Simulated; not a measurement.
**One crystal, many levels of theory: NbS2Cl2 (layers cut from the bulk crystal)**

Wanted: a ladder of band gaps for NbS2Cl2 (layers cut from the bulk crystal), cheapest first.

Main program and level: unnamed code; density functionals, hybrids and G0W0, plane waves, PAW.

## Step 1: Starting point

The cell holds 10 atoms: 4 S, 4 Cl and 2 Nb. Cell: a = 6.356 Å, b = 6.238 Å, c = 31.300 Å, α = 90.0°, β = 90.0°, γ = 119.4°. It derives from NbS2Cl2. Vacuum lies along c.

The structure was relaxed with PBE-D3(BJ). The runs that relaxed it are not among those shown. The Coulomb interaction is cut off across the vacuum.

## Step 2: PBE on the 3×3×1 mesh

The cheap functional maps the bands first; the places of the edges decide which points the dearer methods must see.

This step: DFT, PBE, plane waves, PAW; PAW set soft_1.

File input.yaml:

```yaml
crystal:
  lattice:
    - [6.3563652822, 0.0184307147, 0.0]
    - [-3.0768572646, 5.4266171689, 0.0]
    - [0.0, 0.0, 31.3]
  atoms:
    - { symbol: S, position: [1.0, 0.1511311842, 0.4349992932] }
    - { symbol: Cl, position: [0.4135834069, 0.0202418744, 0.453724526] }
    - { symbol: Cl, position: [0.5864165931, 0.6066584675, 0.453724526] }
    - { symbol: S, position: [1.0, 0.4166964946, 0.4720881732] }
    - { symbol: Nb, position: [0.7406669495, 0.9941661357, 0.5] }
    - { symbol: Nb, position: [0.2593330505, 0.2534991863, 0.5] }
    - { symbol: S, position: [1.0, 0.8309688274, 0.5279118268] }
    - { symbol: Cl, position: [0.4135834069, 0.6410068545, 0.546275474] }
    - { symbol: Cl, position: [0.5864165931, 0.2274234476, 0.546275474] }
    - { symbol: S, position: [1.0, 0.0965341378, 0.5650007068] }
  periodic: [true, true, false]
kpoints:
  mp_grid: { grid: [3, 3, 1] }
  band_path:
    path:
      - [0, 0, 0]
      - [0.5, 0, 0]
      - [0.3333333333333, 0.3333333333333, 0]
      - [0, 0, 0]
    npoints: 10
hamiltonian:
  xc: pbe
  pseudopotentials: { kind: paw, paw: { folder: soft_1 } }
scf:
  occupations: { method: fermi_dirac, width: 0.02 }
  n_extra_bands: 7
output:
  eigenvalues: true
  write_density: true
  write_potential: true
  elf: true
  volumetric_format: npy
```

Command:

```bash
dft run input.yaml --threads 4 --pin off --max-ram 17510MiB --backend cpu --events-out ev --progress --plain --runs-dir out
```

Numbers of over 12 decimals in the logs are rounded to 6 here.

Log:

```text
scf.n_extra_bands = 7 over 39 filled bands (N_el = 78.0): the run solves 46 bands
Engine: dft, aarch64-unknown-linux-gnu
Pseudopotentials: kind: paw
Pseudopotential: S, paw, valence charge 6, recommended cutoff 420 eV (normal), soft_1/S.paw
Pseudopotential: Cl, paw, valence charge 7, recommended cutoff 420 eV (normal), soft_1/Cl.paw
Pseudopotential: Nb, paw, valence charge 13, recommended cutoff 420 eV (normal), soft_1/Nb.paw
Functional definition: PBE
  parameter kappa = 0.804
  parameter beta = 0.066725
  exchange = pbe_x(kappa = kappa, mu = beta*pi^2/3)
  correlation = pbe_c(beta = beta)
Crystal: 10 atoms, lattice volume = 1081.423 Å³
Basis set: ecut = 420 eV, 21253 PW (Γ)
Bands: 46, of which v1, the nominal top of the filled ones, is band 39 counted from 1 (38 counted from 0)
Symmetry: 4 space group operations
Space group: C2/m (ITA 12), of the structure as read, at distance tolerance 1.0e-4 Å
k-points: 4 of 9
Non-local potential: S, projectors of the file, l = 0: 2, l = 1: 2, l = 2: 1
Non-local potential: Cl, projectors of the file, l = 0: 2, l = 1: 2, l = 2: 1
Non-local potential: Nb, projectors of the file, l = 0: 3, l = 1: 2, l = 2: 2, l = 3: 1
PAW form: soft (Blöchl's): semilocal exchange-correlation on the pseudo side does not see the compensation charge
PAW one-centre angular grid: S, 110 points (default); XC on 64 Gauss nodes
PAW one-centre angular grid: Cl, 110 points (default); XC on 64 Gauss nodes
PAW one-centre angular grid: Nb, 590 points (default); XC on 64 Gauss nodes
Initial density: superposition of atomic densities (neutral atoms: chi_scale 0, normalization atom)
Initial wavefunctions: pseudopotential atomic-orbital guess
Functional: x = pbe(κ = 0.804, μ = 0.219515), c = pbe(β = 0.066725)
SCF iter   1: F=—  HF=-17044.815638 eV  |F-HF|=—  |Δ(HF+E_count)|=         —  Δρ=2.79e-2  dr2=1.31e1  ethr=3.10e-3  ⟨swp⟩=12.2  Hψ=1240  notcnv=0
preconditioner: auto → Resta (q_TF=auto, 1.760 Å⁻¹)  ε∞=1.8  [insulator: Δε(μ)=1.525 eV  Ē_g=9.706 eV  σ=0.020 eV  W_gap=1.00  n_scr=94 (ndim 8)  ℏωp=8.9 eV  f_vac=0.770  D(μ)=0.00/eV (n_scr^D=0)  ε∞_Penn≈1.8  vacuum switching on, ρ_ref=6.8e-3 e/Å³]
SCF iter   2: F=—  HF=-17042.547221 eV  |F-HF|=—  |Δ(HF+E_count)|=    2.27e0  Δρ=1.69e-2  dr2=8.51e0  ethr=3.10e-3  ⟨swp⟩=5.2  Hψ=525  notcnv=0  defer=6
SCF iter   3: F=—  HF=-17041.455535 eV  |F-HF|=—  |Δ(HF+E_count)|=    1.09e0  Δρ=8.58e-3  dr2=9.69e-1  ethr=3.10e-3  ⟨swp⟩=5.0  Hψ=577  notcnv=0  defer=6
SCF iter   4: F=—  HF=-17041.292354 eV  |F-HF|=—  |Δ(HF+E_count)|=   1.63e-1  Δρ=3.00e-3  dr2=5.20e-2  ethr=1.24e-3  ⟨swp⟩=4.2  Hψ=379  notcnv=0  defer=5
SCF iter   5: F=—  HF=-17041.289602 eV  |F-HF|=—  |Δ(HF+E_count)|=   2.75e-3  Δρ=7.25e-4  dr2=7.36e-3  ethr=6.67e-5  ⟨swp⟩=4.8  Hψ=495  notcnv=0  defer=5
SCF iter   6: F=—  HF=-17041.288541 eV  |F-HF|=—  |Δ(HF+E_count)|=   1.06e-3  Δρ=1.86e-4  dr2=3.42e-4  ethr=9.44e-6  ⟨swp⟩=3.8  Hψ=445  notcnv=0  defer=5
SCF iter   7: F=—  HF=-17041.288588 eV  |F-HF|=—  |Δ(HF+E_count)|=   4.70e-5  Δρ=6.76e-5  dr2=6.03e-5  ethr=4.38e-7  ⟨swp⟩=3.0  Hψ=456  notcnv=0  defer=5
SCF iter   8: F=—  HF=-17041.288587 eV  |F-HF|=—  |Δ(HF+E_count)|=   1.24e-6  Δρ=2.26e-5  dr2=4.23e-6  ethr=7.73e-8  ⟨swp⟩=2.0  Hψ=282  notcnv=0  defer=5
SCF iter   9: F=—  HF=-17041.288588 eV  |F-HF|=—  |Δ(HF+E_count)|=   8.00e-7  Δρ=7.92e-6  dr2=7.03e-7  ethr=5.42e-9  ⟨swp⟩=3.2  Hψ=409  notcnv=0  defer=5
SCF iter  10: F=-17041.288588 eV  HF=-17041.288588 eV  |F-HF|=1.05e-8  |Δ(HF+E_count)|=   2.83e-7  Δρ=1.70e-6  dr2=4.12e-8  ethr=1.28e-10  ⟨swp⟩=15.5  Hψ=972  notcnv=0
SCF 1 converged in 10 iterations: F = -17041.288588 eV  dr2 = 4.12e-8
[...]
NSCF: frozen V_eff on 31 k-points
WARN: The output density's exchange-correlation potential varies sharply where the density is thin. Do not read a vacuum level from v_tot or v_xc, or from such a field of the output density. On a cell that repeats whose density bears no net charge and no dipole along the vacuum's axis use v_es (v_loc + v_h of the components); under efield.dipole_correction with no amplitude use v_es + v_field, which holds any externa [...]
SCF converged after 10 iterations
Free energy (F): -17041.288588 eV
Harris-Foulkes:  -17041.288588 eV  (|F-HF|=1.05e-8)
Internal energy: -17041.288588 eV  (E = F + TS)
E sigma→0 (E₀):  -17041.288588 eV
Fermi energy:    -4.785594 eV
--- Per-component energies (eV) ---
  E_band       = -1412.243440
  E_kinetic    = 1777.513088
  E_local      = -104090.798175  (includes V_loc(G=0)·N_el)
  E_nonlocal   = 451.600652
  E_hartree    = 50965.038760
  E_xc         = -1116.060470
  E_vxc        = -1196.918401  (∫ρ·V_xc dr)
  E_paw        = -11233.884078  (= ΣΔE_a)
  E_vpaw       = -283.706653  (= ΣTr[D̂ρ^β])
  E_aug_tail   = 0.000531  (compensation charges beyond the density's cutoff)
  E_ewald      = 46205.301104
  E_smearing   = -0.000000  (= −TS)
  E_closure    = -0.000000  (closes the sum)
  Σ components = -17041.288588   (vs F -17041.288588, Δ=0.00e0)
--- Band table (eV) ---
  k-point 0: bands = [... 35 lower, -7.1569, -7.1447, -6.6409, -5.7718, -3.8133, -3.2914, -3.0602, -2.7255, ... 3 higher]
  k-point 1: bands = [... 35 lower, -7.2957, -6.8308, -6.5290, -5.6869, -3.6765, -3.3748, -3.2812, -2.9874, ... 3 higher]
  k-point 2: bands = [... 35 lower, -7.1505, -7.0896, -6.6637, -5.6423, -3.9397, -3.3149, -3.2598, -2.9315, ... 3 higher]
  k-point 3: bands = [... 35 lower, -7.1895, -7.0543, -6.4929, -5.6562, -3.5322, -3.4866, -3.4042, -3.0382, ... 3 higher]
```

The job ended after 18 s (4 threads of Arm Neoverse V1, shared host; peak memory 1.7 GiB; 70 s of CPU time).

Numbers from this step:

```yaml
filled_bands: 39
gap: 1.638 eV
valence_top_at: k = (0.400, 0.000, 0.000)
conduction_bottom_at: M
least_direct_gap: 1.639 eV
cell_height: 31.30 Å
thickness_between_outer_atoms: 4.069 Å
ionisation_potential_top_face: 5.640 eV
electron_affinity_top_face: 4.003 eV
```

The gap is indirect, with the least direct gap 0.002 eV higher.

## Step 3: PBE+SOC on the 3×3×1 mesh

The many-body steps leave out spin-orbit coupling, so its effect is taken from a two-component run, with twice the bands.

This step: DFT, PBE with spin-orbit coupling, plane waves, PAW; PAW set soft_1.

input.yaml, as its differences from that of step 2:

```diff
@@ -21,13 +21,16 @@
     path:
-      - [0, 0, 0]
-      - [0.5, 0, 0]
-      - [0.3333333333333, 0.3333333333333, 0]
-      - [0, 0, 0]
-    npoints: 10
+      - [0.0, 0.0, 0.0]
+      - [0.5, 0.0, 0.0]
+      - [0.3333333333, 0.3333333333, 0.0]
+      - [0.4, 0.0, 0.0]
+    npoints: 1
 hamiltonian:
   xc: pbe
-  pseudopotentials: { kind: paw, paw: { folder: soft_1 } }
+  pseudopotentials: { kind: paw_fr, paw: { folder: soft_1 } }
 scf:
-  occupations: { method: fermi_dirac, width: 0.02 }
-  n_extra_bands: 7
+  occupations: { method: fixed }
+  n_extra_bands: 14
+magnetization:
+  noncollinear: true
+  spin_orbit: true
 output:
```

Log:

```text
[...]
non-collinear run that drives no moment, with spin-orbit: no starting moment large enough to seed its density (crystal.atoms[].spin), no starting occupations that ask for one, no magnetisation constraint and no magnetic field, so the semilocal B_xc is pinned to zero
Crystal: 10 atoms, lattice volume = 1081.423 Å³
Basis set: ecut = 420 eV, 21253 PW (Γ)
Bands: 92, of which v1, the nominal top of the filled ones, is band 78 counted from 1 (77 counted from 0)
Symmetry: 4 space group operations + 4 with time reversal
[...]
k-points: 4 of 9
Projection manifold: j_resolved (fully-relativistic pseudo-atomic orbitals)
[...]
SCF iter   1: F=—  HF=-17046.873241 eV  |F-HF|=—  |Δ(HF+E_count)|=         —  Δρ=2.78e-2  dr2=1.31e1  dr2_m=0.00e0 (ungated)  ethr=3.10e-3  |M|=0.00e0 ∫|m|=0.00e0 μB  |m|>n=0.0e0 m-floor=0.0e0 τ_xc=0.0e0  β_m=0.30  ⟨swp⟩=7.5  Hψ=1155  notcnv=0  defer=30
[...]
site 4: m = (+0.0000, +0.0000, +0.0000) μB, |m| = 0.0000 μB  (R = 1.02 Å)
  site 5: m = (+0.0000, +0.0000, +0.0000) μB, |m| = 0.0000 μB  (R = 1.02 Å)
  site 6: m = (+0.0000, +0.0000, +0.0000) μB, |m| = 0.0000 μB  (R = 0.83 Å)
  site 7: m = (+0.0000, +0.0000, +0.0000) μB, |m| = 0.0000 μB  (R = 1.06 Å)
  site 8: m = (+0.0000, +0.0000, +0.0000) μB, |m| = 0.0000 μB  (R = 1.06 Å)
  site 9: m = (+0.0000, +0.0000, +0.0000) μB, |m| = 0.0000 μB  (R = 0.83 Å)
Free energy (F): -17043.349254 eV
[...]
Internal energy: -17043.349254 eV  (E = F + TS)
E sigma→0 (E₀):  -17043.349254 eV
Fermi energy:    -5.641221 eV
[...]
--- Band table (eV) ---
  k-point 0: bands = [... 74 lower, -6.6392, -6.6392, -5.7705, -5.7705, -3.8135, -3.8135, -3.2965, -3.2965, ... 10 higher]
  k-point 1: bands = [... 74 lower, -6.5260, -6.5260, -5.6860, -5.6860, -3.6783, -3.6783, -3.3783, -3.3783, ... 10 higher]
  k-point 2: bands = [... 74 lower, -6.6619, -6.6619, -5.6412, -5.6412, -3.9407, -3.9407, -3.3262, -3.3262, ... 10 higher]
  k-point 3: bands = [... 74 lower, -6.4911, -6.4911, -5.6554, -5.6554, -3.5482, -3.5482, -3.4797, -3.4797, ... 10 higher]
[key lines of the parts left out:]
SCF converged after 10 iterations
Magnetization: |M| = 0.0000 μB,  M = (+0.0000, +0.0000, +0.0000) μB
```

It took 83 s on 4 threads; peak memory 4.5 GiB; 5.4 min of CPU time.

This step gave:

```
gap                             : 1.635 eV
valence top at                  : k = (0.400, 0.000, 0.000)
conduction bottom at            : M
least direct gap                : 1.637 eV
cell height                     : 31.30 Å
thickness between outer atoms   : 4.069 Å
ionisation potential (top face) : 5.639 eV
electron affinity (top face)    : 4.004 eV
```

The gap is that of PBE.

## Step 4: HSE06 on the 3×3×1 mesh

The screened hybrid is the usual rung above semilocal functionals: a quarter of exact exchange, cut off beyond a few ångström.

This step: DFT, HSE06, plane waves, PAW; PAW set soft_1.

input.yaml, as its differences from that of step 3:

```diff
@@ -27,10 +27,7 @@
 hamiltonian:
-  xc: pbe
-  pseudopotentials: { kind: paw_fr, paw: { folder: soft_1 } }
+  xc: hse06
+  pseudopotentials: { kind: paw, paw: { folder: soft_1 } }
 scf:
   occupations: { method: fixed }
-  n_extra_bands: 14
-magnetization:
-  noncollinear: true
-  spin_orbit: true
+  n_extra_bands: 7
 output:
```

Log:

```text
[...]
davidson cushion auto → on  (no smearing: the cushion is to keep the highest requested band from converging to the state above it; pin scf.eigensolver.cushion to override)
Crystal: 10 atoms, lattice volume = 1081.423 Å³
Basis set: ecut = 420 eV, 21253 PW (Γ)
Bands: 46, of which v1, the nominal top of the filled ones, is band 39 counted from 1 (38 counted from 0)
[... 1 set-up line as in the run before ...]
[...]
k-points: 4 of 9
[...]
--- Band table (eV) ---
  k-point 0: bands = [... 35 lower, -7.9711, -7.9166, -7.3227, -6.4655, -3.4497, -2.9658, -2.6671, -2.5170, ... 3 higher]
  k-point 1: bands = [... 35 lower, -8.1038, -7.5841, -7.2334, -6.3635, -3.2727, -2.9943, -2.8918, -2.6737, ... 3 higher]
  k-point 2: bands = [... 35 lower, -7.9544, -7.9226, -7.3631, -6.3060, -3.5759, -2.9581, -2.9032, -2.7342, ... 3 higher]
  k-point 3: bands = [... 35 lower, -8.0298, -7.7954, -7.2011, -6.3264, -3.1701, -3.1325, -2.9710, -2.6357, ... 3 higher]
  the weakly bound empty levels are not read free of the cell's end (exact_exchange)
[key lines of the parts left out:]
Free energy (F): -17050.560616 eV
Fermi energy:    -6.305953 eV
```

It took 8.2 min on 4 threads; peak memory 16 GiB; 29 min of CPU time.

This step gave:

| Quantity | Value |
| --- | --- |
| gap | 2.665 eV |
| valence top at | M |
| conduction bottom at | M |
| least direct gap | 2.665 eV |
| ionisation potential (top face) | 6.300 eV |
| electron affinity (top face) | 3.634 eV |

The gap stands +1.03 eV against PBE.

## Step 5: G0W0@PBE, 3×3×1 mesh, 868 empty bands, screening to 50 eV, PAW set soft_1 files

G0W0 replaces the xc potential by the self-energy, built once from these orbitals. Only a window of levels is corrected, while the sums run over the empty bands that the input names. This step takes PAW set soft_1 files.

This step: G0W0 on PBE, plane waves, PAW; PAW set soft_1.

input.yaml, as its differences from that of step 4:

```diff
@@ -19,11 +19,4 @@
   mp_grid: { grid: [3, 3, 1] }
-  band_path:
-    path:
-      - [0.0, 0.0, 0.0]
-      - [0.5, 0.0, 0.0]
-      - [0.3333333333, 0.3333333333, 0.0]
-      - [0.4, 0.0, 0.0]
-    npoints: 1
 hamiltonian:
-  xc: hse06
+  xc: pbe
   pseudopotentials: { kind: paw, paw: { folder: soft_1 } }
@@ -31,8 +24,8 @@
   occupations: { method: fixed }
-  n_extra_bands: 7
-output:
-  eigenvalues: true
-  write_density: true
-  write_potential: true
-  elf: true
-  volumetric_format: npy
+  convergence: { dr2_threshold: 1.0e-10 }
+gw:
+  n_empty_bands: 868
+  ecut_chi: 50.0
+  qp_bands: [v3, c3]
+  qp_kpoints: band_edges
+  screening: { model: contour_deformation }
```

Log:

```text
[...]
Crystal: 10 atoms, lattice volume = 1081.423 Å³
Basis set: ecut = 420 eV, 21253 PW (Γ)
Bands: 49, of which v1, the nominal top of the filled ones, is band 39 counted from 1 (38 counted from 0)
[... 1 set-up line as in the run before ...]
[...]
k-points: 4 of 9
[...]
1    38     -6.5290   -18.6850     1.8918   -16.2332  0.7555    -7.0962    -7.0889  root
[...]
3    39     -5.6561   -18.8703     1.1013   -17.4443  0.7563    -5.9828    -5.9809  root
     3    40     -3.5322   -10.9963    -3.8758   -16.1799  0.7575    -2.1688    -2.2245  root
     3    41     -3.4866   -12.6421    -4.2706   -18.2847  0.7556    -2.0574    -2.1146  root
     3    42     -3.4042   -11.5975    -4.1123   -17.0337  0.7559    -2.0228    -2.0803  root
[key lines of the parts left out:]
SCF converged after 13 iterations
Free energy (F): -17041.288588 eV
Fermi energy:    -5.642229 eV
```

Wall time 9.1 min (4 threads); peak memory 13 GiB; 36 min of CPU time.

This step gave:

```
bands summed                                 : 907
plane waves in the screening matrix          : 901
G0W0 gap on the mesh                         : 3.334 eV
k of the valence top                         : 0.3333, 0, 0
k of the conduction bottom                   : 0.3333, 0, 0
starting gap on the mesh                     : 1.703 eV
least direct G0W0 gap on the computed points : 3.334 eV
```

The gap on the mesh goes from 1.70 eV to 3.33 eV, a correction of +1.63 eV. Between the two edge states, bare exchange in place of the xc potential would open the gap by 6.53 eV, and correlation takes back 4.90 eV. The start differs from the 1.64 eV found before because this mesh misses an edge.

## Step 6: Gap and cost by level

Times are wall times on 4 threads of Arm Neoverse V1, shared host, good to a factor of about two. G0W0 rows are gaps on the mesh, lowered by the amount that the mesh misses the start's edges, a rough step that assumes the same correction there, and left as they are where G0W0 moved an edge. Each GW time includes its own self-consistent start, and the row with a band path holds that path's cost.

```
   level   mesh  empty bands, cutoff  gap (eV)  least direct gap (eV)     time
     PBE  3×3×1                    -      1.64                   1.64     18 s
 PBE+SOC  3×3×1                    -      1.64                   1.64     83 s
   HSE06  3×3×1                    -      2.67                   2.67  8.2 min
G0W0@PBE  3×3×1           868, 50 eV      3.27                      -  9.1 min
```

## Step 7: Outcome

- PBE: 1.64 eV
- PBE+SOC: 1.64 eV
- HSE06: 2.67 eV
- G0W0@PBE: 3.27 eV (907 bands)
- how G0W0 is read: gap on the mesh, lowered by the amount that the mesh misses the start's edges, a rough step that assumes the same correction there
- known limits: not at the basis limit; coarse mesh for a sheet; no spin-orbit coupling

What this shows: No functional comes within 0.25 eV of G0W0@PBE. Of the functionals, HSE06 lies nearest G0W0@PBE (−0.60 eV). Spin-orbit coupling changes the PBE gap by −0.002 eV; only rows marked SOC hold it. Bands and cutoff are finite, so the gap is not at the basis limit. The miss can reach some tenths of an eV and take either sign; the mesh is an error of its own. The mesh in the plane is coarse for a sheet; gap and any exciton binding can still move on denser ones.

[Paths, hosts, dates, memory and timing lines, banners, echoed tables and standing remarks are left out of the program output.]

[Logs are printed without paths, hosts, clocks, repeated set-up lines and the standing remarks that a program may print on its own settings, such as how far it seeks lower states.]

[Runs of the session that timed out or met a known fault of the program may be left out.]

[Cells called generated may have been cut or substituted from an entry of the Crystallography Open Database or the Materials Project.]

[Hosts, paths, dates, database ids (printed as entryN), source tags and the programs' standing remarks are cut or masked in the printed files.]
